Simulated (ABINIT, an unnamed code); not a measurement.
# Excitons of AgCl (Fm-3m): kernels and approximations, part 2 of 3

Wanted: excitons and ε₂ of AgCl (Fm-3m), with cost.

ABINIT 10.8.3 and the unnamed code; PBE and many-body steps on it, plane waves. Known limits of the many-body steps: not at the basis limit; d shell near the gap, gap tends to lie low; no spin-orbit coupling; coarse k mesh; bindings not settled in the k mesh.

So far. Step 5 (Excitons): The lowest state lies at 3.862 eV, 0.556 eV under the direct gap. Step 6 (Triplet (no exchange term)): The lowest triplet lies at 3.786 eV; without spin-orbit coupling triplets are dark, so no spectrum is read.

### Step 7. Beyond Tamm-Dancoff

Level of this step: Bethe-Salpeter equation on PBE with a scissors shift, plane waves, norm-conserving pseudopotentials (ABINIT).

run.abi

```
acell 3*1.0 Angstrom
rprim 
  0.000000000000 2.772662996800 2.772662996800
  2.772662996800 0.000000000000 2.772662996800
  2.772662996800 2.772662996800 0.000000000000
ntypat 2
znucl 47 17
natom 2
typat 1 2
xred 
  0.000000000000 0.000000000000 0.000000000000
  0.500000000000 0.500000000000 0.500000000000
pp_dirpath "pseudos"
pseudos "Ag.upf, Cl.upf"
ecut 37
ngkpt 4 4 4
nshiftk 1
shiftk 0 0 0
kptopt 1
chksymbreak 0
istwfk *1
occopt 1
irdwfk 1
optdriver 99
bs_calctype 1
mbpt_sciss 1.188 eV
bs_loband 6
nband 15
bs_exchange_term 1
bs_coulomb_term 11
bs_coupling 1
bs_algorithm 1
bs_freq_mesh 0 8 0.05 eV
zcut 0.15 eV
ecuteps 4
ecutwfn 18.5
inclvkb 2
irdscr 1
indata_prefix "in"
outdata_prefix "out"
tmpdata_prefix "tmp"
```

On the command line:

```bash
> OMP_NUM_THREADS=1 mpirun -n 8 abinit run.abi > log
```

Numbers of over 12 decimals in the logs are rounded to 6 here.

Log:

```text
.Version 10.8.3 of ABINIT. v10.8.2 released Aug 2026.

 Symmetries : space group Fm -3 m (#225); Bravais cF (face-center cubic)
[... echo of the input left out ...]
== DATASET  1 ==================================================================
-   mpi_nproc: 8, omp_nthreads: 1 (-1 if OMP is not activated)

--- !DatasetInfo
iteration_state: {dtset: 1, }
dimensions: {natom: 2, nkpt: 8, mband: 15, nsppol: 1, nspinor: 1, nspden: 1, mpw: 1106, }
cutoff_energies: {ecut:  18.5, pawecutdg:  -1.0, }
electrons: {nelect:   2.60000000E+01, charge:   0.00000000E+00, occopt:   1.00000000E+00, tsmear:   1.00000000E-02, }

 Exciton: Calculation of dielectric properties by solving the Bethe-Salpeter equation
 in frequency domain and reciprocal space on a transitions basis set.
 Based on a program developed by L. Reining, V. Olevano, F. Sottile,
 S. Albrecht, and G. Onida. Incorporated in ABINIT by M. Giantomassi.

.Using double precision arithmetic ; gwpc =  8

[... cell and pseudopotentials left out ...]
--------------------------------------------------------------------------------

 ==== K-mesh for the wavefunctions ====
 Number of points in the irreducible wedge :     8
[... list of points left out ...]
 Together with 48 symmetry operations and time-reversal symmetry
 yields    64 points in the full Brillouin Zone.

 ==== Q-mesh for the screening function ====
 Number of points in the irreducible wedge :     8
[... list of points left out ...]
 Together with 48 symmetry operations and time-reversal symmetry
 yields    64 points in the full Brillouin Zone.

 vcoul_init : cutoff-mode = AUXILIARY_FUNCTION
 q-points for optical limit:   1
     1)      0.000010    0.000020    0.000030
 setmesh: FFT mesh size selected  =    24x   24x   24
[...]
q = (  0.000000  0.000000  0.962909) [r.l.u.]
 q = (  0.000000  0.833904  0.833904) [r.l.u.]
 q = (  0.833904  0.000000  0.833904) [r.l.u.]
 q = (  0.833904  0.833904  0.000000) [r.l.u.]
 Number of electrons calculated from density =   25.9695; Expected =   26.0000
 average of density, n =  0.090270
 r_s =    1.3829
 omega_plasma =   28.9820 [eV]

. Writing resonant excitonic Hamiltonian on file out_BSR; file size=   0.01 [Gb].
. Writing coupling excitonic Hamiltonian on file out_BSC; file size=   0.01 [Gb].
. Direct diagonalization of the full excitonic Hamiltonian, Matrix size= 2048
. Using LAPACK sequential version to solve FHv = ev with H positive definite.
 First excitonic eigenvalue:    3.86 [eV].
 Last  excitonic eigenvalue:   13.84 [eV].

 GW  direct gap       4.42  0.00 [eV]
 EXC direct gap       3.86  0.00 [eV]
 EXC binding energy   0.56  0.00 [eV]

 Excitonic eigenvalues up to the GW energy gap [eV]
*** (  3.86  0.00)
*** (  3.86  0.00)
*** (  3.86  0.00)
[...]
*** (  4.40  0.00)
*** (  4.40  0.00)

 Macroscopic dielectric function:
 omega [eV] <KS_RPA_nlf>  <GW_RPA_nlf>  <BSE>
   0.0000   4.3184   0.0000   3.6825   0.0000   4.0749   0.0000
   0.0500   4.3188   0.0022   3.6827   0.0011   4.0752   0.0018
   0.1000   4.3199   0.0045   3.6833   0.0022   4.0761   0.0035
[...]
0.4000   4.3425   0.0183   3.6941   0.0088   4.0939   0.0144
   0.4500   4.3490   0.0207   3.6972   0.0099   4.0990   0.0163

 Writing KS-RPA macroscopic dielectric function without local fields to file: out_RPA_NLF_MDF
 Writing GW-RPA macroscopic dielectric function without local fields to file: out_GW_NLF_MDF
 Writing EXC Macroscopic dielectric function to file: out_EXC_MDF

== END DATASET(S) ==============================================================
================================================================================

 -outvars: echo values of variables after computation  --------
           etotal      0.0000000000E+00
            nband          15
             nkpt           8
          spgroup         225
 [... the other variables as echoed above ...]

 Calculation completed.
```

Numbers from this step:

| Item | Value |
| --- | --- |
| direct gap of the transition levels | 4.418 eV |
| transitions in the window | 1024 |
| lowest state | 3.86 eV |
| binding of the lowest state below the direct gap | 0.5579 eV |
| Coulomb term of one mesh cell | 0.5539 eV |

The binding is 1.0 times the screened Coulomb term of one mesh cell (0.55 eV), so it is not shown settled.

The lowest state lies at 3.860 eV, 0.558 eV under the direct gap.

The ε₂ has structure finer than the step of the table below, so its rows give means over 0.2 eV, whole bins alone (the curve runs from 0 to 7.95 eV). Peaks (eV: height): BSE 3.85: 8.04, 4.35: 10.2, 5.60: 13.5, 6.70: 5.16; no electron-hole interaction 4.95: 9.03, 6.20: 14.2, 7.25: 6.18; Kohn-Sham, no shift 3.75: 9.15, 5.00: 14.4, 6.05: 6.18, 7.75: 3.40.

Mean over the three Cartesian directions of q; broadening 0.15 eV; transition window only. Limits: finite bands, cutoff and mesh; d shell near the gap, gap tends to lie low; no spin-orbit coupling; coarse k mesh; exciton not shown settled in the k mesh. Table of ε₂ by photon energy; means over each step:

```tsv
photon energy (eV)	BSE	no electron-hole interaction	Kohn-Sham, no shift
0.2	0.00711	0.00435	0.00904
0.4	0.0144	0.00878	0.0183
0.6	0.0220	0.0133	0.0282
0.8	0.0302	0.0181	0.0390
1.0	0.0392	0.0232	0.0510
1.2	0.0492	0.0287	0.0649
1.4	0.0607	0.0348	0.0815
1.6	0.0743	0.0416	0.102
1.8	0.0906	0.0493	0.128
2.0	0.111	0.0581	0.163
2.2	0.137	0.0686	0.213
2.4	0.171	0.0812	0.289
2.6	0.219	0.0966	0.422
2.8	0.289	0.116	0.706
3.0	0.401	0.142	1.56
3.2	0.605	0.176	3.62
3.4	1.05	0.227	3.27
3.6	2.41	0.305	5.60
3.8	6.52	0.442	7.60
4.0	6.01	0.741	3.77
4.2	7.20	1.66	4.14
4.4	8.23	3.70	3.09
4.6	3.67	3.27	3.05
4.8	3.67	5.92	7.10
5.0	3.25	7.38	13.1
5.2	2.99	3.70	7.22
5.4	6.61	4.17	4.40
5.6	12.4	3.01	2.81
5.8	7.04	3.14	2.88
6.0	3.76	7.57	5.33
6.2	2.67	13.0	4.36
6.4	2.38	6.90	3.35
6.6	4.25	4.32	3.29
6.8	4.08	2.74	1.90
7.0	3.24	2.98	1.15
7.2	2.28	5.44	1.01
7.4	1.57	4.22	1.44
7.6	0.978	3.37	2.75
7.8	0.852	3.24	3.25
```

### Step 8. Dielectric constant by perturbation theory

This step: unnamed code; DFT, PBE, linear response to an electric field, plane waves, PAW.

ε∞ sets how strongly the crystal screens. Perturbation theory gives it with local fields and without a sum over empty bands.

input.yaml

```yaml
crystal:
  lattice:
    - [0.0, 2.7726629968, 2.7726629968]
    - [2.7726629968, 0.0, 2.7726629968]
    - [2.7726629968, 2.7726629968, 0.0]
  atoms:
    - { symbol: Ag, position: [0.0, 0.0, 0.0] }
    - { symbol: Cl, position: [0.5, 0.5, 0.5] }
kpoints:
  mp_grid: { grid: [6, 6, 6] }
hamiltonian:
  xc: pbe
scf:
  occupations: { method: fixed }
dielectric: {}
```

On the command line:

```bash
> dft run input.yaml --threads 8 --pin off --max-ram 14745MiB --backend cpu --events-out ev --progress --plain --runs-dir out
```

Log:

```text
Engine: dft, aarch64-unknown-linux-gnu
Pseudopotentials: kind: paw
Pseudopotential: Ag, paw, valence charge 19, recommended cutoff 420 eV (normal), Ag.paw
Pseudopotential: Cl, paw, valence charge 7, recommended cutoff 420 eV (normal), Cl.paw
Functional definition: PBE
  parameter kappa = 0.804
  parameter beta = 0.066725
  exchange = pbe_x(kappa = kappa, mu = beta*pi^2/3)
  correlation = pbe_c(beta = beta)
[...]
site 0:
         1.44160    0.00000    0.00000
        -0.00000    1.44160    0.00000
         0.00000    0.00000    1.44160
    site 1:
        -1.44160   -0.00000   -0.00000
         0.00000   -1.44160   -0.00000
        -0.00000   -0.00000   -1.44160
  Z* charge neutrality: 7.323e-4 e pre-enforcement
  solved inside a basis spanned on kpoints, on 6×6×6 k-points, its susceptibility summed on 10×10×10: ε∞ is read to err by 1.3e-2, Z* by 2.0e-2 e (field_mesh: kpoints solves on kpoints); Z* is corrected for what the basis lacks
[key lines of the parts left out:]
SCF converged after 8 iterations
Free energy (F): -8670.890460 eV
Fermi energy:    8.112557 eV
```

Wall time 4.3 s (8 threads); peak memory 0.42 GiB.

The field response gives a mean ε∞ of 5.10, which the model screening below takes as its input.

### Step 9. Model screening

This step: ABINIT 10.8.3; Bethe-Salpeter equation on PBE with a scissors shift, plane waves, norm-conserving pseudopotentials.

run.abi, as its differences from that of step 7:

```diff
@@ -29,6 +29,6 @@
 bs_exchange_term 1
-bs_coulomb_term 11
-bs_coupling 1
-bs_algorithm 1
-bs_freq_mesh 0 8 0.05 eV
+bs_coulomb_term 21
+bs_coupling 0
+bs_algorithm 2
+bs_freq_mesh 0 10 0.1 eV
 zcut 0.15 eV
@@ -37,3 +37,6 @@
 inclvkb 2
-irdscr 1
+mdf_epsinf 5.1
+irdden 1
+bs_haydock_niter 300
+bs_haydock_tol -0.02 0
 indata_prefix "in"
```

On the command line:

```bash
> OMP_NUM_THREADS=1 mpirun -n 8 abinit run.abi > log
```

Log:

```text
.Version 10.8.3 of ABINIT. v10.8.2 released Aug 2026.

 Symmetries : space group Fm -3 m (#225); Bravais cF (face-center cubic)
[... echo of the input left out ...]
== DATASET  1 ==================================================================
-   mpi_nproc: 8, omp_nthreads: 1 (-1 if OMP is not activated)

--- !DatasetInfo
iteration_state: {dtset: 1, }
dimensions: {natom: 2, nkpt: 8, mband: 15, nsppol: 1, nspinor: 1, nspden: 1, mpw: 1106, }
cutoff_energies: {ecut:  18.5, pawecutdg:  -1.0, }
[...]
0.1000   4.3199   0.0045   3.6833   0.0022   4.0970   0.0035
   0.2000   4.3244   0.0090   3.6854   0.0043   4.1005   0.0071
[...]
0.8000   4.4176   0.0389   3.7297   0.0181   4.1727   0.0299
   0.9000   4.4453   0.0447   3.7425   0.0206   4.1940   0.0342

== END DATASET(S) ==============================================================
================================================================================

 -outvars: echo values of variables after computation  --------
           etotal      0.0000000000E+00
            nband          15
             nkpt           8
          spgroup         225
 [... the other variables as echoed above ...]

 Calculation completed.
```

This step gave:

```yaml
direct_gap_of_the_transition_levels: 4.418 eV
transitions_in_the_window: 1024
coulomb_term_of_one_mesh_cell: 0.5741 eV
```

### Step 10. Empty states on the mesh, 6×6×6 mesh, 27 bands

This step: DFT, PBE, plane waves, norm-conserving pseudopotentials.

run.abi

```
acell 3*1.0 Angstrom
rprim 
  0.000000000000 2.772662996800 2.772662996800
  2.772662996800 0.000000000000 2.772662996800
  2.772662996800 2.772662996800 0.000000000000
ntypat 2
znucl 47 17
natom 2
typat 1 2
xred 
  0.000000000000 0.000000000000 0.000000000000
  0.500000000000 0.500000000000 0.500000000000
pp_dirpath "pseudos"
pseudos "Ag.upf, Cl.upf"
ecut 37
ngkpt 6 6 6
nshiftk 1
shiftk 0.11 0.21 0.31
kptopt 3
chksymbreak 0
iscf -2
irdden 1
istwfk *1
nband 27
nbdbuf 4
tolwfr 1e-09
nstep 60
prtvol 0
indata_prefix "in"
outdata_prefix "out"
tmpdata_prefix "tmp"
```

Log:

```text
.Version 10.8.3 of ABINIT. v10.8.2 released Aug 2026.

 Symmetries : space group Fm -3 m (#225); Bravais cF (face-center cubic)
[... echo of the input left out ...]
== DATASET  1 ==================================================================
-   mpi_nproc: 8, omp_nthreads: 1 (-1 if OMP is not activated)

--- !DatasetInfo
iteration_state: {dtset: 1, }
dimensions: {natom: 2, nkpt: 216, mband: 27, nsppol: 1, nspinor: 1, nspden: 1, mpw: 3116, }
cutoff_energies: {ecut:  37.0, pawecutdg:  -1.0, }
[...]
0.08219    0.08321    0.09005    0.09152    0.09757    0.20936    0.55746    0.56256
   0.56484    0.62885    0.63609    0.65185    0.66706    0.68060    0.70024    0.90332
   1.07686    1.07994    1.09271
 prteigrs : prtvol=0 or 1, do not print more k-points.

== END DATASET(S) ==============================================================
================================================================================

 -outvars: echo values of variables after computation  --------
            nband          27
             nkpt         216
          spgroup         225
 [... the other variables as echoed above ...]

 Calculation completed.
```

This step gave:

```yaml
gap: 1.031 eV
k_of_the_valence_top: -0.4817, -0.465, -0.4483
k_of_the_conduction_bottom: 0.0183, 0.035, 0.0517
least_direct_gap: 3.042 eV
k_points_computed: 216
lowest_point_of_the_top_converged_band_above_the_valence_top: 14.39 eV
```

On this mesh the gap is 1.031 eV.

### Step 11. Denser, shifted k mesh (6×6×6)

This step: Bethe-Salpeter equation on PBE with a scissors shift, plane waves, norm-conserving pseudopotentials.

run.abi, as its differences from that of step 10:

```diff
@@ -20,10 +20,23 @@
 chksymbreak 0
-iscf -2
+istwfk *1
+occopt 1
+irdwfk 1
+optdriver 99
+bs_calctype 1
+mbpt_sciss 1.188 eV
+bs_loband 6
+nband 15
+bs_exchange_term 1
+bs_coulomb_term 21
+bs_coupling 0
+bs_algorithm 2
+bs_freq_mesh 0 10 0.1 eV
+zcut 0.15 eV
+ecuteps 3
+ecutwfn 18.5
+inclvkb 2
+mdf_epsinf 5.1
 irdden 1
-istwfk *1
-nband 27
-nbdbuf 4
-tolwfr 1e-09
-nstep 60
-prtvol 0
+bs_haydock_niter 300
+bs_haydock_tol -0.02 0
 indata_prefix "in"
```

Log:

```text
.Version 10.8.3 of ABINIT. v10.8.2 released Aug 2026.

 Symmetries : space group Fm -3 m (#225); Bravais cF (face-center cubic)
[... echo of the input left out ...]
== DATASET  1 ==================================================================
-   mpi_nproc: 8, omp_nthreads: 1 (-1 if OMP is not activated)

--- !DatasetInfo
iteration_state: {dtset: 1, }
dimensions: {natom: 2, nkpt: 216, mband: 15, nsppol: 1, nspinor: 1, nspden: 1, mpw: 1107, }
cutoff_energies: {ecut:  18.5, pawecutdg:  -1.0, }
[...]
0.1000   4.0058   0.0037   3.4543   0.0018   3.8635   0.0030
   0.2000   4.0094   0.0073   3.4561   0.0036   3.8665   0.0060
[...]
0.8000   4.0850   0.0314   3.4932   0.0151   3.9276   0.0252
   0.9000   4.1073   0.0361   3.5039   0.0172   3.9456   0.0288

== END DATASET(S) ==============================================================
================================================================================

 -outvars: echo values of variables after computation  --------
           etotal      0.0000000000E+00
            nband          15
             nkpt         216
          spgroup         225
 [... the other variables as echoed above ...]

 Calculation completed.
```

This step gave:

```
direct gap of the transition levels : 4.230 eV
transitions in the window           : 3456
Coulomb term of one mesh cell       : 0.3827 eV
```

### Step 12. Empty states on the mesh, 8×8×8 mesh, 27 bands

This step: DFT, PBE, plane waves, norm-conserving pseudopotentials.

run.abi

```
acell 3*1.0 Angstrom
rprim 
  0.000000000000 2.772662996800 2.772662996800
  2.772662996800 0.000000000000 2.772662996800
  2.772662996800 2.772662996800 0.000000000000
ntypat 2
znucl 47 17
natom 2
typat 1 2
xred 
  0.000000000000 0.000000000000 0.000000000000
  0.500000000000 0.500000000000 0.500000000000
pp_dirpath "pseudos"
pseudos "Ag.upf, Cl.upf"
ecut 37
ngkpt 8 8 8
nshiftk 1
shiftk 0.11 0.21 0.31
kptopt 3
chksymbreak 0
iscf -2
irdden 1
istwfk *1
nband 27
nbdbuf 4
tolwfr 1e-09
nstep 60
prtvol 0
indata_prefix "in"
outdata_prefix "out"
tmpdata_prefix "tmp"
```

Log:

```text
.Version 10.8.3 of ABINIT. v10.8.2 released Aug 2026.

 Symmetries : space group Fm -3 m (#225); Bravais cF (face-center cubic)
[... echo of the input left out ...]
== DATASET  1 ==================================================================
-   mpi_nproc: 8, omp_nthreads: 1 (-1 if OMP is not activated)

--- !DatasetInfo
iteration_state: {dtset: 1, }
dimensions: {natom: 2, nkpt: 512, mband: 27, nsppol: 1, nspinor: 1, nspden: 1, mpw: 3119, }
cutoff_energies: {ecut:  37.0, pawecutdg:  -1.0, }
[...]
0.08217    0.08312    0.08894    0.09015    0.09461    0.20768    0.56059    0.56371
   0.56498    0.63311    0.63776    0.65458    0.66494    0.67665    0.69155    0.90110
   1.08350    1.08701    1.11417
 prteigrs : prtvol=0 or 1, do not print more k-points.

== END DATASET(S) ==============================================================
================================================================================

 -outvars: echo values of variables after computation  --------
            nband          27
             nkpt         512
          spgroup         225
 [... the other variables as echoed above ...]

 Calculation completed.
```

This step gave:

- gap: 0.9799 eV
- k of the valence top: -0.4862, -0.4737, -0.4612
- k of the conduction bottom: 0.0138, 0.0263, 0.0388
- least direct gap: 3.059 eV
- k points computed: 512
- lowest point of the top converged band, above the valence top: 14.15 eV

On this mesh the gap is 0.980 eV.

### Step 13. Denser, shifted k mesh (8×8×8)

This step: Bethe-Salpeter equation on PBE with a scissors shift, plane waves, norm-conserving pseudopotentials.

run.abi, as its differences from that of step 12:

```diff
@@ -20,10 +20,23 @@
 chksymbreak 0
-iscf -2
+istwfk *1
+occopt 1
+irdwfk 1
+optdriver 99
+bs_calctype 1
+mbpt_sciss 1.188 eV
+bs_loband 8
+nband 15
+bs_exchange_term 1
+bs_coulomb_term 21
+bs_coupling 0
+bs_algorithm 2
+bs_freq_mesh 0 10 0.1 eV
+zcut 0.15 eV
+ecuteps 3
+ecutwfn 18.5
+inclvkb 2
+mdf_epsinf 5.1
 irdden 1
-istwfk *1
-nband 27
-nbdbuf 4
-tolwfr 1e-09
-nstep 60
-prtvol 0
+bs_haydock_niter 300
+bs_haydock_tol -0.02 0
 indata_prefix "in"
```

Log:

```text
.Version 10.8.3 of ABINIT. v10.8.2 released Aug 2026.

 Symmetries : space group Fm -3 m (#225); Bravais cF (face-center cubic)
[... echo of the input left out ...]
== DATASET  1 ==================================================================
-   mpi_nproc: 8, omp_nthreads: 1 (-1 if OMP is not activated)

--- !DatasetInfo
iteration_state: {dtset: 1, }
dimensions: {natom: 2, nkpt: 512, mband: 15, nsppol: 1, nspinor: 1, nspden: 1, mpw: 1108, }
cutoff_energies: {ecut:  18.5, pawecutdg:  -1.0, }
[...]
0.1000   3.6611   0.0034   3.1583   0.0017   3.5013   0.0027
   0.2000   3.6645   0.0069   3.1600   0.0034   3.5040   0.0054
[...]
0.8000   3.7351   0.0294   3.1943   0.0140   3.5589   0.0226
   0.9000   3.7560   0.0337   3.2043   0.0160   3.5750   0.0259

== END DATASET(S) ==============================================================
================================================================================

 -outvars: echo values of variables after computation  --------
           etotal      0.0000000000E+00
            nband          15
             nkpt         512
          spgroup         225
 [... the other variables as echoed above ...]

 Calculation completed.
```

This step gave:

```yaml
direct_gap_of_the_transition_levels: 4.247 eV
transitions_in_the_window: 6144
coulomb_term_of_one_mesh_cell: 0.2870 eV
```

[end of part 2 of 3]

[Paths, hosts, dates, memory and timing lines, banners, echoed tables and standing remarks are left out of the program output.]

[Logs are printed without paths, hosts, clocks, repeated set-up lines and the standing remarks that a program may print on its own settings, such as how far it seeks lower states.]

[Runs of the session that timed out or met a known fault of the program may be left out.]

[Hosts, paths, dates, database ids (printed as entryN), source tags and the programs' standing remarks are cut or masked in the printed files.]

[G0W0 gaps are taken among the corrected bands and points alone; a level outside them can change the order at an edge.]

[Where the unnamed code stands beside ABINIT at settings called matched, ABINIT's density can come from a denser mesh and the files from another edition; pairs whose starting gaps differed by over 0.03 eV were left out, so agreement reads better than it is.]
